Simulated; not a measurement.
# MnB: parallel and opposed starts, part 2 of 2

A self-consistent run ends on one state, which hangs on the start. Several orders of MnB are therefore started and their energies compared.

Plane-wave spin-polarised DFT; first run at PBEsol; each input names its own settings.

So far, largest site moment (μB): step 2 (start 1: ferro ++++) 1.86; step 3 (run 2 (antiferro +−+−)) 1.45; step 4 (run 3 (antiferro ++−−)) 1.39; step 5 (run 4 (antiferro q=(0,0,1/2) +−+−−+−+)) 1.67.

### 6. Start 5: antiferro q=(0,1/2,1/2) +−+−+−−+

Level of this step: PBEsol; plane-wave spin-polarised DFT, collinear, default PAW files, self-consistent single point.

The density is converged from the given moments; the state reached depends on that start.

This order needs a doubled cell of 16 atoms.

This run holds the same structure in another cell (b 2.977 → 5.954 Å, c 8.294 → 5.105 Å, α 90.0 → 54.3°).

Contents of input.yaml:

```yaml
crystal:
  lattice:
    - [5.563182, 0.0, 0.0]
    - [0.0, 5.9537, 0.0]
    - [0.0, 2.97685, 4.147243]
  atoms:
    - { symbol: Mn, position: [0.17588, 0.064585, 0.12083], spin: 3.5 }
    - { symbol: Mn, position: [0.17588, 0.564585, 0.12083], spin: -3.5 }
    - { symbol: Mn, position: [0.32412, 0.064585, 0.62083], spin: 3.5 }
    - { symbol: Mn, position: [0.32412, 0.564585, 0.62083], spin: -3.5 }
    - { symbol: Mn, position: [0.67588, 0.935415, 0.37917], spin: 3.5 }
    - { symbol: Mn, position: [0.67588, 0.435415, 0.37917], spin: -3.5 }
    - { symbol: Mn, position: [0.82412, 0.935415, 0.87917], spin: -3.5 }
    - { symbol: Mn, position: [0.82412, 0.435415, 0.87917], spin: 3.5 }
    - { symbol: B, position: [0.0341, 0.8186, 0.6128] }
    - { symbol: B, position: [0.0341, 0.3186, 0.6128] }
    - { symbol: B, position: [0.4659, 0.3186, 0.1128] }
    - { symbol: B, position: [0.4659, 0.8186, 0.1128] }
    - { symbol: B, position: [0.5341, 0.6814, 0.8872] }
    - { symbol: B, position: [0.5341, 0.1814, 0.8872] }
    - { symbol: B, position: [0.9659, 0.1814, 0.3872] }
    - { symbol: B, position: [0.9659, 0.6814, 0.3872] }
magnetization:
  spin_polarized: true
kpoints:
  mp_grid: { grid: [6, 8, 8] }
hamiltonian:
  xc: pbesol
scf:
  occupations: { method: fermi_dirac, width: 0.05 }
  lower_state_search: "off"
checkpoint:
  write: ground.run
  compress: false
  write_wavefunctions: false
  write_every: 100000
```

Run with:

```sh
$ dft run input.yaml --threads 4 --pin off --max-ram 15360MiB --backend cpu --events-out ev --progress --plain --runs-dir out
```

Numbers of over 12 decimals in the logs are rounded to 6 here.

The program printed:

```text
[...]
Crystal: 16 atoms, lattice volume = 137.363 Å³
Basis set: ecut = 420 eV, 2719 PW (Γ)
Bands: 104, of which v1, the nominal top of the filled ones, is band 72 counted from 1 (71 counted from 0)
Symmetry: 2 space group operations
[...]
k-points: 114 of 384 (time reversal used)
[...]
Starting moments: Σ|m| = 28 μB on 8 of 16 sites
[...]
Free energy (F): -32178.664416 eV
[...]
Internal energy: -32178.560535 eV  (E = F + TS)
E sigma→0 (E₀):  -32178.612475 eV
Entropy (-TS):   -0.103881 eV (-6.493 meV/atom)
Fermi energy:    17.143504 eV
[...]
[key lines of the parts left out:]
SCF converged after 18 iterations
Magnetization: 0.0000 μB (72.0000 up, 72.0000 down)
```

Run time: 72 s. Hardware: 4 threads of Arm Neoverse V2, shared host; peak memory 1.9 GiB.

The run ends antiferromagnetic, with moments up to 1.39 μB, 65.8 meV an atom above the first run in free energy.

### 7. Order 6, typed as antiferro q=(1/2,0,0) +−+−−++−

This order needs a doubled cell of 16 atoms.

This run holds the same structure in another cell (a 5.563 → 11.126 Å, b 5.954 → 2.977 Å, c 5.105 → 4.147 Å, α 54.3 → 90.0°).

Contents of input.yaml:

```yaml
crystal:
  lattice:
    - [11.126364, 0.0, 0.0]
    - [0.0, 2.97685, 0.0]
    - [0.0, 0.0, 4.147243]
  atoms:
    - { symbol: Mn, position: [0.08794, 0.25, 0.12083], spin: 3.5 }
    - { symbol: Mn, position: [0.58794, 0.25, 0.12083], spin: -3.5 }
    - { symbol: Mn, position: [0.16206, 0.75, 0.62083], spin: 3.5 }
    - { symbol: Mn, position: [0.66206, 0.75, 0.62083], spin: -3.5 }
    - { symbol: Mn, position: [0.33794, 0.25, 0.37917], spin: -3.5 }
    - { symbol: Mn, position: [0.83794, 0.25, 0.37917], spin: 3.5 }
    - { symbol: Mn, position: [0.41206, 0.75, 0.87917], spin: 3.5 }
    - { symbol: Mn, position: [0.91206, 0.75, 0.87917], spin: -3.5 }
    - { symbol: B, position: [0.01705, 0.25, 0.6128] }
    - { symbol: B, position: [0.51705, 0.25, 0.6128] }
    - { symbol: B, position: [0.23295, 0.75, 0.1128] }
    - { symbol: B, position: [0.73295, 0.75, 0.1128] }
    - { symbol: B, position: [0.26705, 0.25, 0.8872] }
    - { symbol: B, position: [0.76705, 0.25, 0.8872] }
    - { symbol: B, position: [0.48295, 0.75, 0.3872] }
    - { symbol: B, position: [0.98295, 0.75, 0.3872] }
magnetization:
  spin_polarized: true
kpoints:
  mp_grid: { grid: [3, 12, 8] }
hamiltonian:
  xc: pbesol
scf:
  occupations: { method: fermi_dirac, width: 0.05 }
  lower_state_search: "off"
checkpoint:
  write: ground.run
  compress: false
  write_wavefunctions: false
  write_every: 100000
```

The program printed:

```text
Engine: dft, aarch64-unknown-linux-gnu
Pseudopotentials: kind: paw
Pseudopotential: Mn, paw, valence charge 15, recommended cutoff 420 eV (normal), Mn.paw
Pseudopotential: B, paw, valence charge 3, recommended cutoff 420 eV (normal), B.paw
Functional definition: PBEsol
  exchange = pbesol_x
  correlation = pbesol_c
Crystal: 16 atoms, lattice volume = 137.363 Å³
Basis set: ecut = 420 eV, 2673 PW (Γ)
Bands: 104, of which v1, the nominal top of the filled ones, is band 72 counted from 1 (71 counted from 0)
Symmetry: 4 space group operations
[...]
Mixer restart at iter 41: flushing history
iteration 41: the SCF's residuals had fallen too slowly under its mixing. It goes on by minimising its free energy, and can end on another state than longer mixing would; under `scf.algorithm: density_mixing` no SCF does so, but by `scf.convergence.dm_fallback`
SCF iter  42: F=—  HF=-32178.599688 eV  |F-HF|=—  |Δ(HF+E_count)|=   4.27e-2  Δρ=9.99e-3 (↑4.16e-3 ↓9.99e-3)  dr2=1.70e-1  dr2_m=4.52e-2  M=-0.093 μB ∫|m|=10.399 μB  ethr=6.94e-7  ⟨swp⟩=7.0  Hψ=107891  notcnv=0
```

It took 7.3 min on 4 threads; peak memory 5.1 GiB.

Residual by cycle:

cycle, log10 residual and a bar from the least value:
```
        1        1.4 ##############################
        5        0.3 ####################
        8       -1.4 #####
       12       -1.1 ########
       16       -1.2 #######
       20       -1.0 ########
       23       -2.0 
       27       -1.3 ######
       31       -1.3 ######
       35       -1.8 #
       38       -1.2 ######
       42       -0.8 ##########
```

The run was cut off at its time limit.

After 42 cycles the residual stands at 0.17.

### 8. Energies of the orders

Lowest of the starts tried; no proof of the ground state; «order kept» is no where a typed moment turned over or fell under 0.15 μB. Ranking, by row:

| typed order | final state | order kept | energy over the lowest (meV an atom) | energy (meV a magnetic atom) | largest moment (μB) | net moment (μB a cell) | atoms |
| --- | --- | --- | --- | --- | --- | --- | --- |
| ferro ++++ | ferromagnetic | yes | 0 | 0 | 1.86 | 7.561 | 8 |
| antiferro q=(0,0,1/2) +-+--+-+ | antiferromagnetic | no | 46.9 | 93.8 | 1.666 | 0 | 16 |
| antiferro q=(0,1/2,1/2) +-+-+--+ | antiferromagnetic | yes | 65.81 | 131.6 | 1.39 | 0 | 16 |
| antiferro ++-- | antiferromagnetic | yes | 78.57 | 157.1 | 1.393 | 0.003 | 8 |
| antiferro +-+- | antiferromagnetic | yes | 87.88 | 175.8 | 1.455 | 0 | 8 |

### 9. Check by the couplings

Couplings from a run on the lowest state (constrained moments), the nearest shells, then any above a tenth of the largest J:

| pair | distance (Å) | mean J (meV) | range within the shell (meV) |
| --- | --- | --- | --- |
| Mn–Mn | 2.66 | 20.6 | 0 |
| Mn–Mn | 2.68 | 16.7 | 0 |
| Mn–Mn | 2.98 | 13.6 | 3.8 |
| Mn–Mn | 3.99 | -2.15 | 0 |
| Mn–Mn | 4.03 | -2.08 | 0 |
| Mn–Mn | 4.15 | 2.36 | 0.97 |
| Mn–Mn | 4.21 | 3.95 | 0 |
| Mn–Mn | 4.98 | -1.28 | 0 |
| Mn–Mn | 5.01 | 5.56 | 0 |
| Mn–Mn | 5.10 | -2.42 | 2.2 |

With E = −Σ J e·e over ordered pairs, summed pair by pair out to 7.26 Å, the orders cost (meV a magnetic atom):

| typed order | self-consistent | from the couplings |
| --- | --- | --- |
| ferro ++++ | 0.0 | 0.0 |
| antiferro q=(0,1/2,1/2) +-+-+--+ | 131.6 | 192.9 |
| antiferro ++-- | 157.1 | 157.5 |
| antiferro +-+- | 175.8 | 207.5 |

### 10. Summary of results

```json
{
 "lowest state found": "ferromagnetic (typed ferro ++++)",
 "largest site moment in that state": "1.86 μB",
 "net moment a cell in that state": "7.56 μB",
 "next state": "antiferromagnetic, 93.8 meV a magnetic atom higher"
}
```

**Reading.** Of the runs that finished, the ferromagnetic state from the start «ferro ++++» lies lowest, with moments up to 1.86 μB, 94 meV a magnetic atom below the next, an antiferromagnetic state. 1 of 5 starts lost or turned typed moments, so their energies belong to the state reached, not the one typed. The couplings rank the orders otherwise than the self-consistent runs; why was not tested. Not in the ranking, since the run did not finish: «antiferro q=(1/2,0,0) +−+−−++−».

To bear in mind: The k meshes of the cells are not all equivalent, which blurs small differences. Only free energies at a smearing of 0.05 eV are compared; with states at the Fermi level the differences shift at zero width. Only 5 distinct end states were reached, which is no proof of the ground state: further patterns and wavevectors are not in the ranking. The cell is a database entry; whether it is the phase that this substance takes at low temperature was not checked, so the results belong to this structure alone. The program's own search for lower states was off in the run that this rests on.

[Logs and program files are shortened in this print: banners, set-up blocks, solver, clock and traceback lines can be left out without a mark of their own.]

[Logs are printed without paths, hosts, clocks, repeated set-up lines and the standing remarks that a program may print on its own settings, such as how far it seeks lower states.]

[Hosts, paths, dates, database ids (printed as entryN), source tags and the programs' standing remarks are cut or masked in the printed files.]

[Where a cell is said to come from a database of computed structures, the database is the Materials Project.]
